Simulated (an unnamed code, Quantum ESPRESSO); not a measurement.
# Bands by layer and vacuum level of the (100) face of zinc-blende InAs (slab In7As8)

How far below the vacuum do the levels of the (100) face of zinc-blende InAs (slab In7As8) lie, and where along the normal do they sit?

Method: DFT, PBEsol, plane-wave PAW, default files, scalar-relativistic, in the first sound run; inputs show where later runs differ, in the unnamed code and Quantum ESPRESSO 7.5.

The database entry behind the starting cell differs from later determinations by our own check (about 0.4 % short), so it need not match the best structure at ambient conditions.

## Step 1: The starting structure

The structure is cubic, space group F-43m (No. 216). The conventional cell has a = 6.036 Å, b = 6.036 Å, c = 6.036 Å, α = 90.00°, β = 90.00°, γ = 90.00°. In has 4 As at 2.61 Å nearest. Nearest to As lie 4 In at 2.61 Å. Farther neighbours are not listed.

## Step 2: The crystal that the slab is cut from

The crystal itself, as given and without relaxation, is the reference for what the surface changes.

File input.yaml:

```yaml
crystal:
  lattice:
    - [0.0, 3.018, 3.018]
    - [3.018, 0.0, 3.018]
    - [3.018, 3.018, 0.0]
  atoms:
    - { symbol: In, position: [0.0, 0.0, 0.0] }
    - { symbol: As, position: [0.75, 0.75, 0.75] }
kpoints:
  mp_grid: { grid: [12, 12, 12] }
scf:
  occupations: { method: fermi_dirac, width: 0.05 }
  n_extra_bands: 12
hamiltonian:
  xc: pbesol
  pseudopotentials: { kind: paw }
output:
  forces: true
  stress: true
  dos:
    projected: true
    de: 0.05
    e_range: [-30, 12]
    nscf_kmesh: { grid: [16, 16, 16] }
```

Run with:

```bash
$ dft run input.yaml --threads 8 --pin off --max-ram 22528MiB --backend cpu --events-out ev --progress --plain --runs-dir out
```

Numbers of over 12 decimals in the logs are rounded to 6 here.

Output:

```text
scf.n_extra_bands = 12 over 14 filled bands (N_el = 28.0): the run solves 26 bands
Engine: dft, aarch64-unknown-linux-gnu
Pseudopotentials: kind: paw
Pseudopotential: In, paw, valence charge 13, recommended cutoff 420 eV (normal), In.paw
Pseudopotential: As, paw, valence charge 15, recommended cutoff 420 eV (normal), As.paw
Functional definition: PBEsol
  exchange = pbesol_x
  correlation = pbesol_c
Crystal: 2 atoms, lattice volume = 54.978 Å³
Basis set: ecut = 420 eV, 1067 PW (Γ), exchange–correlation on 60×60×60 points (8 copies of the dense FFT grid, shifted against one another)
Bands: 26, of which v1, the nominal top of the filled ones, is band 14 counted from 1 (13 counted from 0)
Symmetry: 24 space group operations
Space group: F-43m (ITA 216), of the structure as read, at distance tolerance 3.8e-5 Å
k-points: 72 of 1728 (time reversal used)
Non-local potential: In, projectors of the file, l = 0: 2, l = 1: 2, l = 2: 2, l = 3: 2
Non-local potential: As, projectors of the file, l = 0: 2, l = 1: 2, l = 2: 3, l = 3: 1
PAW form: soft (Blöchl's): semilocal exchange-correlation on the pseudo side does not see the compensation charge
PAW frozen core: In, regenerated for the run's functional, and the local potential with it (the file was generated under x = pbe(κ = 0.804, μ = 0.219515), c = pbe(β = 0.066725))
PAW frozen core: As, regenerated for the run's functional, and the local potential with it (the file was generated under x = pbe(κ = 0.804, μ = 0.219515), c = pbe(β = 0.066725))
PAW one-centre angular grid: In, 590 points (default); XC on 64 Gauss nodes
PAW one-centre angular grid: As, 590 points (default); XC on 64 Gauss nodes
Initial density: superposition of atomic densities (neutral atoms: chi_scale 0, normalization atom), corrected by the library's trained network
Initial wavefunctions: pseudopotential atomic-orbital guess
Functional: x = pbesol(κ = 0.804, μ = 0.123457), c = pbesol(β = 0.046)
SCF iter   1: F=—  HF=-10338.829291 eV  |F-HF|=—  |Δ(HF+E_count)|=         —  Δρ=4.29e-3  dr2=1.80e-2  ethr=1.77e-3  ⟨swp⟩=6.0  Hψ=9210  notcnv=0  defer=74
preconditioner: auto → none  [insulator: Δε(μ)=0.764 eV  Ē_g=20.179 eV  σ=0.050 eV  W_gap=0.87  n_scr=14 (ndim 8)  ℏωp=21.2 eV  f_vac=0.106  D(μ)=0.02/eV (n_scr^D=0)  ε∞_Penn≈2.1]
SCF iter   2: F=—  HF=-10338.822514 eV  |F-HF|=—  |Δ(HF+E_count)|=   6.78e-3  Δρ=1.69e-3  dr2=1.29e-3  ethr=6.42e-5  ⟨swp⟩=2.5  Hψ=3089  notcnv=0  defer=431
SCF iter   3: F=—  HF=-10338.822243 eV  |F-HF|=—  |Δ(HF+E_count)|=   2.71e-4  Δρ=4.92e-4  dr2=1.37e-4  ethr=4.60e-6  ⟨swp⟩=2.1  Hψ=2117  notcnv=0  defer=431
SCF iter   4: F=—  HF=-10338.822265 eV  |F-HF|=—  |Δ(HF+E_count)|=   2.23e-5  Δρ=2.10e-4  dr2=1.45e-5  ethr=4.90e-7  ⟨swp⟩=2.1  Hψ=1750  notcnv=0  defer=431
SCF iter   5: F=—  HF=-10338.822276 eV  |F-HF|=—  |Δ(HF+E_count)|=   1.13e-5  Δρ=4.78e-5  dr2=9.32e-7  ethr=5.17e-8  ⟨swp⟩=2.0  Hψ=2423  notcnv=0  defer=431
SCF iter   6: F=—  HF=-10338.822276 eV  |F-HF|=—  |Δ(HF+E_count)|=   7.66e-7  Δρ=1.95e-5  dr2=1.56e-7  ethr=3.57e-10  ⟨swp⟩=9.4  Hψ=10089  notcnv=0
SCF iter   7: F=-10338.822275 eV  HF=-10338.822275 eV  |F-HF|=8.15e-9  |Δ(HF+E_count)|=   8.89e-8  Δρ=4.48e-6  dr2=7.47e-9  ethr=3.57e-10  ⟨swp⟩=5.0  Hψ=7236  notcnv=0
SCF 1 converged in 7 iterations: F = -10338.822275 eV  dr2 = 7.47e-9
  greatest PAW one-centre occupation: 0.999 electrons in one spin orbital (limit 2), on the As atom at site 1 (counted from 0), in its partial waves of l = 2
NSCF: frozen V_eff on 145 k-points
SCF converged after 7 iterations
Free energy (F): -10338.822275 eV
Harris-Foulkes:  -10338.822275 eV  (|F-HF|=8.15e-9)
Internal energy: -10338.822031 eV  (E = F + TS)
E sigma→0 (E₀):  -10338.822153 eV
Entropy (-TS):   -0.000244 eV (-0.122 meV/atom)
Fermi energy:    7.876622 eV
--- Per-component energies (eV) ---
  E_band       = -313.990485
  E_kinetic    = 347.435185
  E_local      = -3270.383833  (includes V_loc(G=0)·N_el)
  E_nonlocal   = -299.744176
  E_hartree    = 1580.352856
  E_xc         = -292.186349
  E_vxc        = -179.218072  (∫ρ·V_xc dr)
  E_paw        = -5877.698663  (= ΣΔE_a)
  E_vpaw       = -72.780795  (= ΣTr[D̂ρ^β])
  E_aug_tail   = 0.000034  (compensation charges beyond the density's cutoff)
  E_ewald      = -2527.799418
  E_core_change = 1.202331  (= ΣΔE_core)
  E_smearing   = -0.000244  (= −TS)
  E_closure    = -0.000000  (closes the sum)
  Σ components = -10338.822275   (vs F -10338.822275, Δ=0.00e0)
--- Forces (eV/Å), atoms counted from 1 ---
  atom   1  In    -0.00000000     0.00000000     0.00000000
  atom   2  As     0.00000000    -0.00000000     0.00000000
  max |Σ_I F_I| component: 2.59e-16 eV/Å
--- Stress (GPa, compression-positive) ---
        1.493000      -0.000000      -0.000000
       -0.000000       1.493000       0.000000
       -0.000000       0.000000       1.493000
  P = ⅓ Tr σ = 1.4930 GPa (14.930 kbar)
--- Band table (eV; the first three rows and the last of 72) ---
  k-point 0: bands = [... 10 lower, -4.1468, 7.5205, 7.7816, 7.7816, 7.7816, 11.6524, 11.6524, 11.6524, ... 8 higher]
  k-point 1: bands = [... 10 lower, -4.0727, 6.4785, 7.6884, 7.6884, 8.5669, 11.6748, 11.7896, 11.7896, ... 8 higher]
  k-point 2: bands = [... 10 lower, -3.8590, 5.2386, 7.4624, 7.4624, 8.9816, 12.0422, 12.1019, 12.1019, ... 8 higher]
  k-point 71: bands = [... 10 lower, -2.0436, 2.0315, 4.7766, 4.8554, 11.9887, 11.9978, 12.7268, 13.7707, ... 8 higher]
```

Run time: 3.3 s. Hardware: 8 threads of Arm Neoverse V2, shared host; peak memory 0.52 GiB; 24 s of CPU time.

Numbers from this step:

| Property | Result |
| --- | --- |
| free energy | -10338.8223 eV |
| energy at zero smearing | -10338.8222 eV |
| Fermi energy | 7.877 eV |
| symmetry operations | 24 |
| pressure | 1.493 GPa |
| zero of energy | Fermi level |
| share of occupied states in no projected shell | 0.0019 of the occupied states in the window |
| DOS at the Fermi level | 4.00e-4 states/eV/cell |

Maxima picked by a test of local sharpness, so broad peaks and shoulders can be missing; peaks within 0.45 eV of a curve's cut are left out. Valence peaks, by row:

```tsv
photon energy (eV)	binding energy (eV)	height (% of the maximum within 13 eV)	main shell	its share (%)
21.2	10.35	9.441	In 5p	77.85
21.2	5.7	59.37	As 4p	95.71
21.2	2.05	100	As 4p	89.15
150	14.45	704.8	In 4d	98.03
150	10.35	100	As 4s	86.49
150	5.7	60.44	In 5s	46.74
150	2.1	50.03	As 4p	80.95
1254	14.45	3117	In 4d	99.64
1254	10.35	100	As 4s	66.72
1254	5.7	59.01	As 4p	46.81
1254	2.1	57.68	As 4p	74.97
1487	14.45	2805	In 4d	99.59
1487	10.35	100	As 4s	68.78
1487	5.7	58.95	As 4p	45.01
1487	2.1	55.97	As 4p	74.19
5950	14.45	700.3	In 4d	98.31
5950	10.35	100	As 4s	83.64
5950	5.7	56.74	In 5s	66.13
5950	2.2	32.92	As 4p	60.32
```

Recipe: projected DOS times atomic cross section and asymmetry factor (unpolarised light, 90° from the beam), occupied states only, Fermi edge at 300 K, a Lorentzian width of 0.05 eV growing by 0 eV per eV of binding energy, and a resolution of 0.6 eV. Curves are cut 10 eV under the photon energy, above any shell that the free atom's threshold puts out of reach, or at the lower edge of the window: 11.2 eV at 21.2 eV, 16.1 eV at 150 eV, 16.1 eV at 1253.6 eV, 16.1 eV at 1486.7 eV and 16.1 eV at 5950 eV. Matrix elements of the solid and inelastic losses aren't modelled, nor non-dipole terms, which matter above 3 keV.

How the area divides among the shells (%):

```tsv
shell	21.2 eV	150 eV	1253.6 eV	1486.7 eV	5950 eV
In 5s	0.1	5.3	1.5	1.7	7.5
In 5p	11.2	1.9	1.1	1.2	3.3
In 4d	0.0	61.0	88.1	86.9	64.7
As 4s	0.1	15.7	3.9	4.4	16.2
As 4p	88.5	15.9	5.4	5.7	8.4
```

The DOS rests on a finite mesh, so a small value at the Fermi level is uncertain. At the Fermi level the DOS is 0.00 states/eV a cell, a small value.

## Step 3: Relaxation

System of this step: In7As8. The cell holds 15 atoms: 8 As and 7 In. Cell: a = 4.268 Å, b = 6.036 Å, c = 34.126 Å, α = 90.0°, β = 90.0°, γ = 135.0°. It derives from InAs. How the cell was made: not stoichiometric; both faces alike. Regions: L1, 1 atom (1 As); L2, 1 atom (1 In); L3, 1 atom (1 As); mid, 1 atom (1 In); rest, 11 atoms (5 In and 6 As). Vacuum lies along c.

The cut or typed positions aren't at rest, and spectra shift with geometry, so the relaxation comes first. 5 atoms are held to stand for the bulk.

File input.yaml:

```yaml
crystal:
  lattice:
    - [4.2680965312, 0.0, 0.0]
    - [-4.2680965312, 4.2680965312, 0.0]
    - [0.0, 0.0, 34.126]
  atoms:
    - { symbol: As, position: [0.5, 1.0, 0.809529391] }
    - { symbol: In, position: [1.0, 0.5, 0.765310907] }
    - { symbol: As, position: [0.5, 0.5, 0.721092422] }
    - { symbol: In, position: [1.0, 1.0, 0.676873938] }
    - { symbol: As, position: [0.5, 1.0, 0.632655453] }
    - { symbol: In, position: [1.0, 0.5, 0.588436969] }
    - { symbol: As, position: [0.5, 0.5, 0.544218484] }
    - { symbol: In, position: [1.0, 1.0, 0.5] }
    - { symbol: As, position: [0.5, 1.0, 0.455781516] }
    - { symbol: In, position: [1.0, 0.5, 0.411563031] }
    - { symbol: As, position: [0.5, 0.5, 0.367344547] }
    - { symbol: In, position: [1.0, 1.0, 0.323126062] }
    - { symbol: As, position: [0.5, 1.0, 0.278907578] }
    - { symbol: In, position: [1.0, 0.5, 0.234689093] }
    - { symbol: As, position: [0.5, 0.5, 0.190470609] }
kpoints:
  mp_grid: { grid: [10, 10, 1] }
scf:
  occupations: { method: fermi_dirac, width: 0.05 }
  n_extra_bands: 13
hamiltonian:
  xc: pbesol
  pseudopotentials: { kind: paw }
output:
  forces: true
  write_potential: true
  volumetric_format: []
relax:
  f_tol: 0.03
  max_steps: 45
  constraints: [{ sites: [5, 6, 7, 8, 9] }]
```

Output:

```text
[...]
Crystal: 15 atoms, lattice volume = 621.661 Å³
Basis set: ecut = 420 eV, 12091 PW (Γ), exchange–correlation on 60×90×480 points (8 copies of the dense FFT grid, shifted against one another)
Bands: 119, of which v1, the nominal top of the filled ones, is band 106 counted from 1 (105 counted from 0)
Symmetry: 8 space group operations
[...]
k-points: 21 of 100
[...]
SCF iter   1: F=—  HF=-77181.265028 eV  |F-HF|=—  |Δ(HF+E_count)|=         —  Δρ=4.01e-3  dr2=1.86e-1  ethr=1.77e-3  ⟨swp⟩=6.1  Hψ=10065  notcnv=0  defer=36
[...]
SCF iter   7: F=-77181.208677 eV  HF=-77181.208687 eV  |F-HF|=1.02e-5  |Δ(HF+E_count)|=   6.57e-6  Δρ=2.01e-5  dr2=1.27e-5  ethr=1.07e-8  ⟨swp⟩=11.0  Hψ=23774  notcnv=0
SCF 1 converged in 7 iterations: F = -77181.208677 eV  dr2 = 1.27e-5
[...]
relax step   1: F+E_penalty+E_count = -77181.20867710 eV  Δ(F+E_penalty+E_count) = +0.000e0 eV  max|allowed force component| = 2.885e-1 eV/Å  Δτ_max = 0.0000 Å  (7 SCF iters, dr2 threshold 2.25e-5 eV, accepted)
[...]
iter 1 solved again at ethr=3.90e-5 eV; its pass at ethr=3.10e-3 eV (dr2=8.24e-2 eV) is discarded
[...]
SCF iter   7: F=-77181.243923 eV  HF=-77181.243924 eV  |F-HF|=1.40e-6  |Δ(HF+E_count)|=   2.69e-6  Δρ=1.30e-5  dr2=2.90e-6  ethr=2.47e-9  ⟨swp⟩=9.7  Hψ=19815  notcnv=0
SCF 2 converged in 7 iterations: F = -77181.243923 eV  dr2 = 2.90e-6
[...]
relax step   2: F+E_penalty+E_count = -77181.24392280 eV  Δ(F+E_penalty+E_count) = -3.525e-2 eV  max|allowed force component| = 1.407e-1 eV/Å  Δτ_max = 0.1928 Å  (7 SCF iters, dr2 threshold 5.20e-6 eV, accepted)
SCF iter   1: F=—  HF=-77181.249151 eV  |F-HF|=—  |Δ(HF+E_count)|=         —  Δρ=9.44e-4  dr2=3.15e-3  ethr=1.23e-5  ⟨swp⟩=3.6  Hψ=5597  notcnv=0  defer=99
[...]
SCF iter   5: F=-77181.248629 eV  HF=-77181.248630 eV  |F-HF|=4.91e-7  |Δ(HF+E_count)|=   8.83e-7  Δρ=9.45e-6  dr2=7.97e-7  ethr=5.87e-10  ⟨swp⟩=10.0  Hψ=22407  notcnv=0
SCF 3 converged in 5 iterations: F = -77181.248629 eV  dr2 = 7.97e-7
relax step   3: F+E_penalty+E_count = -77181.24862937 eV  Δ(F+E_penalty+E_count) = -4.707e-3 eV  max|allowed force component| = 1.355e-2 eV/Å  Δτ_max = 0.0380 Å  (5 SCF iters, dr2 threshold 1.24e-6 eV, accepted)
[...]
SCF iter   4: F=-77181.248630 eV  HF=-77181.248630 eV  |F-HF|=2.33e-8  |Δ(HF+E_count)|=   7.19e-9  Δρ=1.00e-6  dr2=2.57e-8  ethr=4.74e-11  ⟨swp⟩=8.0  Hψ=15615  notcnv=0
SCF 4 converged in 4 iterations: F = -77181.248630 eV  dr2 = 2.57e-8
relax step   4: F+E_penalty+E_count = -77181.24862989 eV  Δ(F+E_penalty+E_count) = -5.219e-7 eV  max|allowed force component| = 1.352e-2 eV/Å  Δτ_max = 0.0000 Å  (4 SCF iters, accepted)
NSCF: frozen V_eff on 21 k-points
the band table was solved once a step of the walk had ended and its energy, with any forces and stress, was formed, with the checks that follow a solve (10914 applications of the Hamiltonian). They found nothing against the state; the energy, forces and stress were not computed again (output.eigenvalues in the input reference)
WARN: The output density's exchange-correlation potential varies sharply where the density is thin. Do not read a vacuum level from v_tot or v_xc, or from such a field of the output density. On a cell that repeats whose density bears no net charge and no dipole along the vacuum's axis use v_es (v_loc + v_h of the components); under efield.dipole_correction with no amplitude use v_es + v_field, which holds any externa [...]
SCF converged after 4 iterations
Free energy (F): -77181.248630 eV
[...]
Internal energy: -77181.187835 eV  (E = F + TS)
E sigma→0 (E₀):  -77181.218232 eV
Entropy (-TS):   -0.060795 eV (-4.053 meV/atom)
Fermi energy:    2.991340 eV
[...]
--- Forces (eV/Å), atoms counted from 1 ---
  atom   1  As     0.00000000    -0.00000000     0.00361961
  atom   2  In    -0.00000000     0.00000000     0.00809117
  atom   3  As     0.00000000     0.00000000    -0.00589629
  atom   4  In    -0.00000000     0.00000000    -0.01351555
  atom   5  As    -0.00000000     0.00000000     0.00542853
  atom   6  In     0.00000000     0.00000000     0.18670248
  atom   7  As     0.00000000     0.00000000    -0.00719214
  atom   8  In     0.00000000     0.00000000     0.00000000
  atom   9  As     0.00000000    -0.00000000     0.00719214
  atom  10  In     0.00000000     0.00000000    -0.18670248
  atom  11  As     0.00000000     0.00000000    -0.00542853
  atom  12  In    -0.00000000     0.00000000     0.01351555
  atom  13  As    -0.00000000     0.00000000     0.00589629
  atom  14  In    -0.00000000     0.00000000    -0.00809117
  atom  15  As     0.00000000     0.00000000    -0.00361961
  max |Σ_I F_I| component: 1.73e-17 eV/Å
--- Band table (eV; the first three rows and the last of 21) ---
  k-point 0: bands = [... 102 lower, 3.1296, 3.1296, 3.1887, 3.9326, 3.9345, 3.9345, 4.6042, 4.7185, ... 9 higher]
  k-point 1: bands = [... 102 lower, 3.0403, 3.1011, 3.1089, 3.6025, 3.9510, 4.2646, 4.8087, 4.8274, ... 9 higher]
  k-point 2: bands = [... 102 lower, 2.8568, 2.9603, 3.0434, 3.2238, 3.9939, 4.4900, 4.7462, 5.0605, ... 9 higher]
  k-point 20: bands = [... 102 lower, 1.0138, 2.2885, 2.2885, 2.4909, 2.4937, 4.8067, 4.8067, 5.2746, ... 9 higher]
--- Relaxed structure (4 steps of the walk, 4 accepted, 0 SCFs on fresh bases) ---
  F+E_penalty+E_count = -77181.24862989 eV   max|allowed force component| = 1.352e-2 eV/Å
  atoms:
    - { symbol: As, position: [0.500000, 1.000000, 0.814064] }
    - { symbol: In, position: [1.000000, 0.500000, 0.769673] }
    - { symbol: As, position: [0.500000, 0.500000, 0.723397] }
    - { symbol: In, position: [1.000000, 1.000000, 0.678914] }
    - { symbol: As, position: [0.500000, 1.000000, 0.633486] }
    - { symbol: In, position: [1.000000, 0.500000, 0.588437] }
    - { symbol: As, position: [0.500000, 0.500000, 0.544218] }
    - { symbol: In, position: [1.000000, 1.000000, 0.500000] }
    - { symbol: As, position: [0.500000, 1.000000, 0.455782] }
    - { symbol: In, position: [1.000000, 0.500000, 0.411563] }
    - { symbol: As, position: [0.500000, 0.500000, 0.366514] }
    - { symbol: In, position: [1.000000, 1.000000, 0.321086] }
    - { symbol: As, position: [0.500000, 1.000000, 0.276603] }
    - { symbol: In, position: [1.000000, 0.500000, 0.230327] }
    - { symbol: As, position: [0.500000, 0.500000, 0.185936] }
```

It took 91 s on 8 threads; peak memory 3.4 GiB.

Relaxation path:

```tsv
step	energy less that of the first step (eV)	largest force component (eV/Å)
1	0.0000	0.2885
2	-0.0352	0.1407
3	-0.0400	0.0135
4	-0.0400	0.0135
```

The run keeps the 8 symmetry operations that it works with, so distortions that break them were not tested.

The atoms that moved most (Å):

```tsv
atom	dx	dy	dz	length
As15	0.000	0.000	-0.155	0.155
As1	0.000	0.000	0.155	0.155
In14	0.000	0.000	-0.149	0.149
In2	0.000	0.000	0.149	0.149
As13	0.000	0.000	-0.079	0.079
As3	0.000	0.000	0.079	0.079
In12	0.000	0.000	-0.070	0.070
In4	0.000	0.000	0.070	0.070
```

Numbers from this step:

* free energy: -77181.2486 eV
* energy at zero smearing: -77181.2182 eV
* smearing term TS: 0.06079 eV
* Fermi energy: 2.991 eV
* symmetry operations: 8
* work function, upper face: 5.824 eV
* work function, lower face: 5.824 eV

The relaxation ends 2.7 meV an atom lower, with a largest force component of 0.014 eV/Å on the free atoms.

(Part 1 of 6 ends here.)

[Logs are printed without paths, hosts, clocks, repeated set-up lines and the standing remarks that a program may print on its own settings, such as how far it seeks lower states.]

[Hosts, paths, dates, database ids (printed as entryN), source tags and the programs' standing remarks are cut or masked in the printed files.]

[Maps of the electrostatic potential energy from the unnamed code leave out the sawtooth potential of an applied field or a dipole correction, so their vacuum need not be flat; work functions include it.]
